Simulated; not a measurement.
# SnF4 (I4/mmm): converging the G0W0 gap

Wanted: a G0W0 gap for SnF4 (I4/mmm) that is converged in bands and cutoff, or an estimate of the limit.

Program: an electronic-structure code. Level of theory: G0W0 on PBE, plane waves, PAW. Results are calculated unless marked as measured.

**1. Starting point**

It takes space group I4/mmm (No. 139, tetragonal). The conventional cell has a = 4.050 Å, b = 4.050 Å, c = 7.930 Å, α = 90.00°, β = 90.00°, γ = 90.00°. Nearest to Sn lie 6 F at 1.88 to 2.02 Å. Nearest to F lie 1 Sn at 1.88 Å. Nearest to F lie 2 Sn at 2.02 Å. Farther neighbours and most contacts between anions are not listed.

The cell and positions come from the Crystallography Open Database and are kept as given unless a step says otherwise. The default PAW set here is soft_2. Its files were made with PBE.

**2. 147 empty bands, screening to 100 eV**

G0W0 replaces the xc potential by the self-energy, built once from these orbitals. Only a window of levels is corrected, while the sums run over the empty bands that the input names.

Contents of input.yaml:

```yaml
crystal:
  lattice:
    - [-2.025, 2.025, 3.965]
    - [2.025, -2.025, 3.965]
    - [2.025, 2.025, -3.965]
  atoms:
    - { symbol: Sn, position: [0.0, 0.0, 0.0] }
    - { symbol: F, position: [0.237, 0.237, 0.0] }
    - { symbol: F, position: [0.763, 0.763, 0.0] }
    - { symbol: F, position: [0.5, 0.0, 0.5] }
    - { symbol: F, position: [0.0, 0.5, 0.5] }
kpoints:
  mp_grid: { grid: [6, 6, 6] }
hamiltonian:
  xc: pbe
scf:
  occupations: { method: fixed }
gw:
  n_empty_bands: 147
  ecut_chi: 100.0
  qp_bands: [v2, c2]
  qp_kpoints: band_edges
  screening: { model: contour_deformation }
```

Started as:

```
$ dft run input.yaml --threads 3 --pin off --max-ram 64512MiB --backend cuda --events-out ev --progress --plain --runs-dir out --devices 1 --max-vram 24GiB  # rebuilt from the run's record
```

Numbers of over 12 decimals in the logs are rounded to 6 here.

Output:

```text
GPUs: using 1 of 1 available (devices: 1).
Engine: dft, x86_64-unknown-linux-gnu
Pseudopotentials: kind: paw
Pseudopotential: Sn, paw, valence charge 14, recommended cutoff 420 eV (normal), Sn.paw
Pseudopotential: F, paw, valence charge 7, recommended cutoff 420 eV (normal), F.paw
Functional definition: PBE
  parameter kappa = 0.804
  parameter beta = 0.066725
  exchange = pbe_x(kappa = kappa, mu = beta*pi^2/3)
  correlation = pbe_c(beta = beta)
device memory: the entry about to start is reckoned to put 1.0 GiB on a device that reports 72.7 GiB free (of which the cap on the GPU budget leaves the run 24.0 GiB)
GPU FFT provider: cuFFT
GPU libraries: cuBLAS 13.8.2, cuFFT 12.4.0, cuSOLVER 12.3.4
Crystal: 5 atoms, lattice volume = 65.036 Å³
Basis set: ecut = 420 eV, 1273 PW (Γ)
Bands: 26, of which v1, the nominal top of the filled ones, is band 21 counted from 1 (20 counted from 0)
Symmetry: 16 space group operations
Space group: I4/mmm (ITA 139), of the structure as read, at distance tolerance 4.0e-5 Å
k-points: 30 of 216
Non-local potential: Sn, projectors of the file, l = 0: 2, l = 1: 2, l = 2: 2, l = 3: 2
Non-local potential: F, projectors of the file, l = 0: 2, l = 1: 2, l = 2: 1
PAW form: soft (Blöchl's): semilocal exchange-correlation on the pseudo side does not see the compensation charge
PAW one-centre angular grid: Sn, 590 points (default); XC on 64 Gauss nodes
PAW one-centre angular grid: F, 110 points (default); XC on 64 Gauss nodes
Initial density: superposition of atomic densities (neutral atoms: chi_scale 0, normalization atom), corrected by the library's trained network
Initial wavefunctions: pseudopotential atomic-orbital guess
GPU buffer pool allocated for 46656 grid points (all kernels)
GPU transforms: local potential and band sums: pruned to the plane-wave sphere, on 36×36×36
Functional: x = pbe(κ = 0.804, μ = 0.219515), c = pbe(β = 0.066725)
SCF iter   1: F=—  HF=-9258.210992 eV  |F-HF|=—  |Δ(HF+E_count)|=         —  Δρ=2.20e-3  dr2=2.94e-3  ethr=1.77e-3  ⟨swp⟩=4.1  Hψ=3355  notcnv=0  defer=85
preconditioner: auto → none  [insulator: Δε(μ)=3.596 eV  Ē_g=20.620 eV  n_scr=14 (ndim 8)  ℏωp=29.8 eV  f_vac=0.107  ε∞_Penn≈3.1]
SCF iter   2: F=—  HF=-9258.212082 eV  |F-HF|=—  |Δ(HF+E_count)|=   1.09e-3  Δρ=2.24e-3  dr2=1.52e-3  ethr=7.01e-6  ⟨swp⟩=3.0  Hψ=1756  notcnv=0  defer=90
SCF iter   3: F=—  HF=-9258.211866 eV  |F-HF|=—  |Δ(HF+E_count)|=   2.17e-4  Δρ=6.85e-4  dr2=1.35e-4  ethr=3.61e-6  ⟨swp⟩=2.0  Hψ=1119  notcnv=0  defer=90
SCF iter   4: F=—  HF=-9258.211969 eV  |F-HF|=—  |Δ(HF+E_count)|=   1.04e-4  Δρ=1.26e-4  dr2=2.92e-6  ethr=3.21e-7  ⟨swp⟩=2.1  Hψ=1139  notcnv=0  defer=83
SCF iter   5: F=—  HF=-9258.211976 eV  |F-HF|=—  |Δ(HF+E_count)|=   6.24e-6  Δρ=3.09e-5  dr2=1.64e-7  ethr=6.94e-9  ⟨swp⟩=2.0  Hψ=1246  notcnv=0  defer=31
SCF iter   6: F=-9258.211976 eV  HF=-9258.211976 eV  |F-HF|=4.33e-8  |Δ(HF+E_count)|=   3.21e-7  Δρ=1.26e-5  dr2=6.23e-8  ethr=2.38e-10  ⟨swp⟩=8.1  Hψ=3040  notcnv=0
SCF 1 converged in 6 iterations: F = -9258.211976 eV  dr2 = 6.23e-8
  greatest PAW one-centre occupation: 0.996 electrons in one spin orbital (limit 2), on the Sn atom at site 0 (counted from 0), in its partial waves of l = 2
device memory: the entry about to start is reckoned to put 1.0 GiB (of the 1.1 GiB reckoned in all, the device holds 0.1 GiB already) on a device that reports 72.2 GiB free (of which the cap on the GPU budget leaves the run 23.9 GiB)
NSCF: frozen V_eff on 30 k-points, pencils in batches of 32, up to order 104
the band table was solved once the SCF had ended and its energy, with any forces and stress, was formed, with the checks that follow a solve (3847 applications of the Hamiltonian). They found nothing against the state; the energy, forces and stress were not computed again (output.eigenvalues in the input reference)
device memory: the entry about to start is reckoned to put 3.9 GiB on a device that reports 69.3 GiB free (of which the cap on the GPU budget leaves the run 24.0 GiB)
NSCF: frozen V_eff on 30 k-points
G₀W₀ screening: q 1/30
[... further progress lines ...]
device memory: the entry about to start is reckoned to put 0.5 GiB on a device that reports 74.5 GiB free (of which the cap on the GPU budget leaves the run 24.0 GiB)
NSCF: frozen V_eff on 1 k-points
device memory: the entry about to start is reckoned to put 0.5 GiB on a device that reports 74.5 GiB free (of which the cap on the GPU budget leaves the run 24.0 GiB)
NSCF: frozen V_eff on 1 k-points
device memory: the entry about to start is reckoned to put 0.5 GiB on a device that reports 74.5 GiB free (of which the cap on the GPU budget leaves the run 24.0 GiB)
NSCF: frozen V_eff on 1 k-points
SCF converged after 6 iterations
Free energy (F): -9258.211976 eV
Harris-Foulkes:  -9258.211976 eV  (|F-HF|=4.33e-8)
Internal energy: -9258.211976 eV  (E = F + TS)
E sigma→0 (E₀):  -9258.211976 eV
Fermi energy:    2.705438 eV
--- Per-component energies (eV) ---
  E_band       = -297.556952
  E_kinetic    = 1015.406200
  E_local      = -3443.600338  (includes V_loc(G=0)·N_el)
  E_nonlocal   = 265.643224
  E_hartree    = 1502.939714
  E_xc         = -696.595998
  E_vxc        = -499.544745  (∫ρ·V_xc dr)
  E_paw        = -4952.771253  (= ΣΔE_a)
  E_vpaw       = -641.340439  (= ΣTr[D̂ρ^β])
  E_aug_tail   = 0.008332  (compensation charges beyond the density's cutoff)
  E_ewald      = -2949.241856
  E_smearing   = -0.000000  (= −TS)
  E_closure    = 0.000000  (closes the sum)
  Σ components = -9258.211976   (vs F -9258.211976, Δ=0.00e0)
--- Band table (eV; the first three rows and the last of 30) ---
  k-point 0: bands = [... 17 lower, 1.5008, 1.5008, 2.4671, 2.4671, 6.2662, 14.5110, 15.5800, 15.5800, ... 1 higher]
  k-point 1: bands = [... 17 lower, 1.7256, 1.7802, 2.0218, 2.4741, 7.0927, 14.5579, 14.5687, 15.7506, ... 1 higher]
  k-point 2: bands = [... 17 lower, 1.5176, 1.9900, 2.3789, 2.4629, 8.9903, 12.6412, 13.6307, 14.7106, ... 1 higher]
  k-point 29: bands = [... 17 lower, 1.6687, 1.6687, 2.5484, 2.5484, 7.4451, 13.2867, 15.4131, 16.0792, ... 1 higher]
--- G₀W₀: contour deformation, 6 samples at zero and on the imaginary axis and 4 off it, 216 q-points, 147 empty bands' worth ---
  eigenvalues of the whole cell's RPA ε∞ on this k-mesh (on a slab, of 1 + 4πα/V) = 2.3786, 2.3842, 2.3842; static W/v taken at q = 0 is 0.419737
  bands read: the sum over 168 bands ends inside a degenerate multiplet in 2 slots, whose members it reads at an even weight; the widest, k=15: bands 168 to 169 (counted from 1) at 1/2 each
  gw.qp_kpoints: band_edges: 30 of 30 stored k-points solved, in 1 pass; an edge of the gap read off the rows below is read off those points alone
    ik  band        ε_KS         Σx   Σc(E_QP)       V_xc       Z   E_QP_lin       E_QP  E_QP is
     0    20      2.4671   -32.1222     6.2535   -24.0309  0.7612     0.5639     0.6293  root
     0    21      2.4671   -32.1222     6.2535   -24.0309  0.7612     0.5639     0.6293  root
     0    22      6.2662   -14.8773    -2.8148   -19.1934  0.8485     7.7806     7.7675  root
     0    23     14.5110    -6.2905    -3.7010   -11.2217  0.8672    15.7522    15.7412  root
     1    20      2.0218   -31.0834     6.1517   -23.0484  0.7590     0.0621     0.1386  root
     1    21      2.4741   -32.1442     6.2581   -24.0468  0.7611     0.5692     0.6348  root
     1    22      7.0927   -15.1625    -2.9637   -19.7718  0.8445     8.7569     8.7383  root
     1    23     14.5579    -9.8347    -4.0275   -15.6424  0.8383    16.3559    16.3381  root
     2    20      2.3789   -31.9857     6.3023   -23.7925  0.7600     0.4150     0.4879  root
     2    21      2.4629   -32.1135     6.2642   -24.0018  0.7606     0.5484     0.6154  root
     2    22      8.9903   -15.0035    -3.5087   -20.4549  0.8346    10.9750    10.9330  root
     2    23     12.6412    -9.7355    -4.0966   -15.4835  0.8436    14.3132    14.2926  root
     3    20      2.4229   -31.9559     6.2662   -23.8284  0.7598     0.4920     0.5615  root
     3    21      2.7054   -32.5873     6.3074   -24.4346  0.7625     0.7960     0.8601  root
     3    22     10.6983   -16.1653    -4.1174   -22.5951  0.8089    13.1104    13.0107  root
     3    23     11.6457    -9.0048    -4.0283   -14.5338  0.8553    13.1696    13.1465  root
     4    20      2.3222   -31.7450     6.1990   -23.6912  0.7610     0.3987     0.4674  root
     4    21      2.4084   -32.0393     6.2583   -23.9326  0.7608     0.4928     0.5599  root
     4    22      6.7833   -15.2803    -2.8758   -19.7574  0.8452     8.4012     8.3845  root
     4    23     14.3434    -8.7694    -3.8769   -14.2377  0.8489    15.9498    15.9348  root
     5    20      2.1197   -31.7036     6.3057   -23.4778  0.7595     0.1213     0.1997  root
     5    21      2.4094   -32.0460     6.2673   -23.9237  0.7606     0.4864     0.5545  root
     5    22      8.1688   -15.3083    -3.2587   -20.4108  0.8386    10.0430    10.0125  root
     5    23     13.2172   -10.9271    -4.0825   -16.8169  0.8320    15.0413    15.0244  root
[...]
28    20      2.3743   -32.1142     6.2908   -23.9376  0.7616     0.4177     0.4885  root
    28    21      2.5875   -32.3912     6.3046   -24.2246  0.7614     0.6582     0.7256  root
    28    22      7.9736   -16.2500    -3.2700   -21.4709  0.8354     9.9572     9.9243  root
    28    23     13.5423    -9.0779    -3.7041   -14.3332  0.8518    15.1090    15.0935  root
    29    20      2.5484   -32.3274     6.3036   -24.1561  0.7610     0.6122     0.6807  root
    29    21      2.5484   -32.3274     6.3036   -24.1561  0.7610     0.6122     0.6807  root
    29    22      7.4451   -16.8376    -3.0239   -21.7355  0.8360     9.3455     9.3190  root
    29    23     13.2867    -9.1544    -3.5738   -14.2317  0.8500    14.7952    14.7901  root
```

The job ended after 24 s (1 × NVIDIA H100 80GB HBM3 (shared by 3 runs) with 3 threads of AMD EPYC 7R13 (Zen 3), shared host; peak memory 1.3 GiB).

Numbers from this step:

```
bands summed                                 : 168
RPA ε∞ on this mesh (eigenvalues)            : 2.379, 2.384, 2.384
plane waves in the screening matrix          : 131
q-points in the mesh                         : 216
G0W0 gap on the mesh                         : 6.907 eV
k of the valence top                         : 0, 0, -0.5
k of the conduction bottom                   : 0, 0, 0
starting gap on the mesh                     : 3.561 eV
Z at the valence top                         : 0.7625
Z at the conduction bottom                   : 0.8485
least direct G0W0 gap on the computed points : 7.138 eV
```

The gap on the mesh goes from 3.56 eV to 6.91 eV, a correction of +3.35 eV. Between the two edge states, bare exchange in place of the xc potential would open the gap by 12.47 eV, and correlation takes back 9.12 eV.

**3. 417 empty bands, screening to 200 eV**

Bands and screening cutoff are moved together, since each hides the error of the other.

input.yaml, as its differences from that of step 2:

```diff
@@ -18,4 +18,4 @@
 gw:
-  n_empty_bands: 147
-  ecut_chi: 100.0
+  n_empty_bands: 417
+  ecut_chi: 200.0
   qp_bands: [v2, c2]
```

Output:

```text
GPUs: using 1 of 1 available (devices: 1).
[...]
GPU FFT provider: cuFFT
GPU libraries: cuBLAS 13.8.2, cuFFT 12.4.0, cuSOLVER 12.3.4
Crystal: 5 atoms, lattice volume = 65.036 Å³
Basis set: ecut = 420 eV, 1273 PW (Γ)
Bands: 26, of which v1, the nominal top of the filled ones, is band 21 counted from 1 (20 counted from 0)
[... 1 set-up line as in the run before ...]
[...]
k-points: 30 of 216
[...]
GPU buffer pool allocated for 46656 grid points (all kernels)
[...]
SCF iter   1: F=—  HF=-9258.210992 eV  |F-HF|=—  |Δ(HF+E_count)|=         —  Δρ=2.20e-3  dr2=2.94e-3  ethr=1.77e-3  ⟨swp⟩=4.1  Hψ=3355  notcnv=0  defer=85
[...]
SCF iter   6: F=-9258.211976 eV  HF=-9258.211976 eV  |F-HF|=4.33e-8  |Δ(HF+E_count)|=   3.21e-7  Δρ=1.26e-5  dr2=6.23e-8  ethr=2.38e-10  ⟨swp⟩=8.1  Hψ=3040  notcnv=0
SCF 1 converged in 6 iterations: F = -9258.211976 eV  dr2 = 6.23e-8
[...]
NSCF: frozen V_eff on 30 k-points, pencils in batches of 32, up to order 104
[...]
NSCF: frozen V_eff on 30 k-points
G₀W₀ screening: q 1/30
[... further progress lines ...]
[...]
SCF converged after 6 iterations
Free energy (F): -9258.211976 eV
[...]
Internal energy: -9258.211976 eV  (E = F + TS)
E sigma→0 (E₀):  -9258.211976 eV
Fermi energy:    2.705438 eV
[...]
--- Band table (eV; the first three rows and the last of 30) ---
  k-point 0: bands = [... 17 lower, 1.5008, 1.5008, 2.4671, 2.4671, 6.2662, 14.5110, 15.5800, 15.5800, ... 1 higher]
  k-point 1: bands = [... 17 lower, 1.7256, 1.7802, 2.0218, 2.4741, 7.0927, 14.5579, 14.5687, 15.7506, ... 1 higher]
  k-point 2: bands = [... 17 lower, 1.5176, 1.9900, 2.3789, 2.4629, 8.9903, 12.6412, 13.6307, 14.7106, ... 1 higher]
  k-point 29: bands = [... 17 lower, 1.6687, 1.6687, 2.5484, 2.5484, 7.4451, 13.2867, 15.4131, 16.0792, ... 1 higher]
[...]
`?` marks the rows in doubt; gw_qp.tsv's column doubts and the gw_qp event give each row's grounds
[...]
0    20      2.4671   -32.1222     6.0296   -24.0309  0.7591     0.3223     0.4054  root
     0    21      2.4671   -32.1222     6.0296   -24.0309  0.7591     0.3223     0.4054  root
     0    22      6.2662   -14.8773    -3.0322   -19.1934  0.8441     7.5588     7.5501  root
     0    23     14.5110    -6.2905    -3.8347   -11.2217  0.8669    15.6160    15.6075  root
     1    20      2.0218   -31.0834     5.9434   -23.0484  0.7572    -0.1664    -0.0697  root
     1    21      2.4741   -32.1442     6.0340   -24.0468  0.7591     0.3272     0.4107  root
     1    22      7.0927   -15.1625    -3.2054   -19.7718  0.8404     8.5090     8.4966  root
     1    23     14.5579    -9.8347    -4.2464   -15.6424  0.8368    16.1299    16.1191  root
[...]
11    20      2.0820   -31.6740     6.1083   -23.4295  0.7563    -0.1565    -0.0542  root ?
[...]
20    20      2.0524   -31.5971     6.0929   -23.3782  0.7562    -0.1743    -0.0735  root ?
[...]
29    20      2.5484   -32.3274     6.0822   -24.1561  0.7589     0.3724     0.4592  root
    29    21      2.5484   -32.3274     6.0822   -24.1561  0.7589     0.3724     0.4592  root
    29    22      7.4451   -16.8376    -3.3318   -21.7355  0.8314     9.0279     9.0112  root
    29    23     13.2867    -9.1544    -3.7042   -14.2317  0.8485    14.6646    14.6597  root
```

Run time: 59 s. Hardware: 1 × NVIDIA H100 80GB HBM3 (shared by 3 runs) with 3 threads; peak memory 2.6 GiB; 1.7 min of CPU time.

This step gave:

| Quantity | Value |
| --- | --- |
| bands summed | 438 |
| RPA ε∞ on this mesh (eigenvalues) | 2.362, 2.362, 2.362 |
| plane waves in the screening matrix | 429 |
| q-points in the mesh | 216 |
| G0W0 gap on the mesh | 6.916 eV |
| k of the valence top | 0, 0, -0.5 |
| k of the conduction bottom | 0, 0, 0 |
| starting gap on the mesh | 3.561 eV |
| Z at the valence top | 0.7603 |
| Z at the conduction bottom | 0.8441 |
| least direct G0W0 gap on the computed points | 7.145 eV |

Against the run with 6×6×6 mesh, 147 empty bands, screening to 100 eV, the gap moves by +0.009 eV.

**4. Changing the frequency model: 6×6×6 mesh, 417 empty bands, screening to 200 eV, plasmon pole**

A plasmon pole stands in for the full frequency dependence of the screening; this run shows what that costs in accuracy.

input.yaml, as its differences from that of step 3:

```diff
@@ -22,2 +22,2 @@
   qp_kpoints: band_edges
-  screening: { model: contour_deformation }
+  screening: { model: godby_needs }
```

Output:

```text
GPUs: using 1 of 1 available (devices: 1).
[...]
GPU FFT provider: cuFFT
GPU libraries: cuBLAS 13.8.2, cuFFT 12.4.0, cuSOLVER 12.3.4
Crystal: 5 atoms, lattice volume = 65.036 Å³
Basis set: ecut = 420 eV, 1273 PW (Γ)
Bands: 26, of which v1, the nominal top of the filled ones, is band 21 counted from 1 (20 counted from 0)
[... 1 set-up line as in the run before ...]
[...]
k-points: 30 of 216
[...]
1    23     14.5579    -9.8347    -4.1064   -15.6424  0.8663    16.2791    16.2591  root
[...]
29    20      2.5484   -32.3274     6.0404   -24.1561  0.7998     0.3919     0.4175  root
    29    21      2.5484   -32.3274     6.0404   -24.1561  0.7998     0.3919     0.4175  root
    29    22      7.4451   -16.8376    -3.1592   -21.7355  0.8475     9.1905     9.1838  root
    29    23     13.2867    -9.1544    -3.6243   -14.2317  0.8786    14.7766    14.7396  root
[key lines of the parts left out:]
SCF converged after 6 iterations
Free energy (F): -9258.211976 eV
Fermi energy:    2.705438 eV
```

The job ended after 2.7 min (1 × NVIDIA H100 80GB HBM3 (shared by 3 runs) with 3 threads; peak memory 5 GiB; 5.6 min of CPU time).

Numbers from this step:

```yaml
bands_summed: 438
plasmon_pole_fit_frequency: 29.84 eV
rpa_eps_infinity_on_this_mesh_eigenvalues: 2.362, 2.362, 2.362
plane_waves_in_the_screening_matrix: 429
g0w0_gap_on_the_mesh: 7.069 eV
k_of_the_valence_top: 0, 0, -0.5
k_of_the_conduction_bottom: 0, 0, 0
starting_gap_on_the_mesh: 3.561 eV
least_direct_g0w0_gap_on_the_computed_points: 7.314 eV
```

Against the run with 6×6×6 mesh, 417 empty bands, screening to 200 eV, the gap moves by +0.15 eV.

**5. The runs together**

Times are wall times on 1 × NVIDIA H100 80GB HBM3 (shared by 3 runs) with 3 threads of AMD EPYC 7R13 (Zen 3), shared host, good to a factor of about two.

```csv
mesh,files,frequency,bands summed,cutoff (eV),start (eV),G0W0 (eV),time,host memory (GiB)
6×6×6,default PAW,contour deformation,168,100,3.561,6.907,24 s,1.3
6×6×6,default PAW,contour deformation,438,200,3.561,6.916,59 s,2.6
6×6×6,default PAW,plasmon pole,438,200,3.561,7.069,2.7 min,5.0
```

The parts of the quasiparticle energy at the two band edges (eV; QP = start + Σx + Σc − Vxc):

```csv
run,edge,start,Σx,Σc,Vxc,Z,QP
168 bands,valence top,2.71,-32.59,6.31,-24.43,0.76,0.86
168 bands,conduction bottom,6.27,-14.88,-2.81,-19.19,0.85,7.77
438 bands,valence top,2.71,-32.59,6.08,-24.43,0.76,0.63
438 bands,conduction bottom,6.27,-14.88,-3.03,-19.19,0.84,7.55
```

**6. Summary of results**

| Property | Result |
| --- | --- |
| 168 bands, 100 eV | 6.907 eV |
| 438 bands, 200 eV | 6.916 eV |
| estimated limit in bands and cutoff | 6.92 eV |
| mesh and start | 6×6×6, PBE |

What this shows: A line in one over the bands through the two rungs gives 6.92 eV, +0.01 eV from the top rung; with two points alone it is an unchecked estimate. The rungs stand 0.01 eV (168 bands) and 0.01 eV (438 bands) from it. From 168 to 438 bands the gap moves by +0.01 eV while the time grows 2.5-fold. Σc changes by −0.23 eV at the valence top and −0.22 eV at the conduction bottom, so the levels themselves move more than the gap between them. The plasmon-pole model gives +0.15 eV against contour deformation, 5 % of the correction, and saved no time in this program. The many-body steps are scalar-relativistic: spin-orbit coupling is not in them.

[Paths, hosts, dates, memory and timing lines, banners, echoed tables and standing remarks are left out of the program output.]

[Logs are printed without paths, hosts, clocks, repeated set-up lines and the standing remarks that a program may print on its own settings, such as how far it seeks lower states.]

[Runs of the session that timed out or met a known fault of the program may be left out.]

[Cells called generated may have been cut or substituted from an entry of the Crystallography Open Database or the Materials Project.]

[Hosts, paths, dates, database ids (printed as entryN), source tags and the programs' standing remarks are cut or masked in the printed files.]
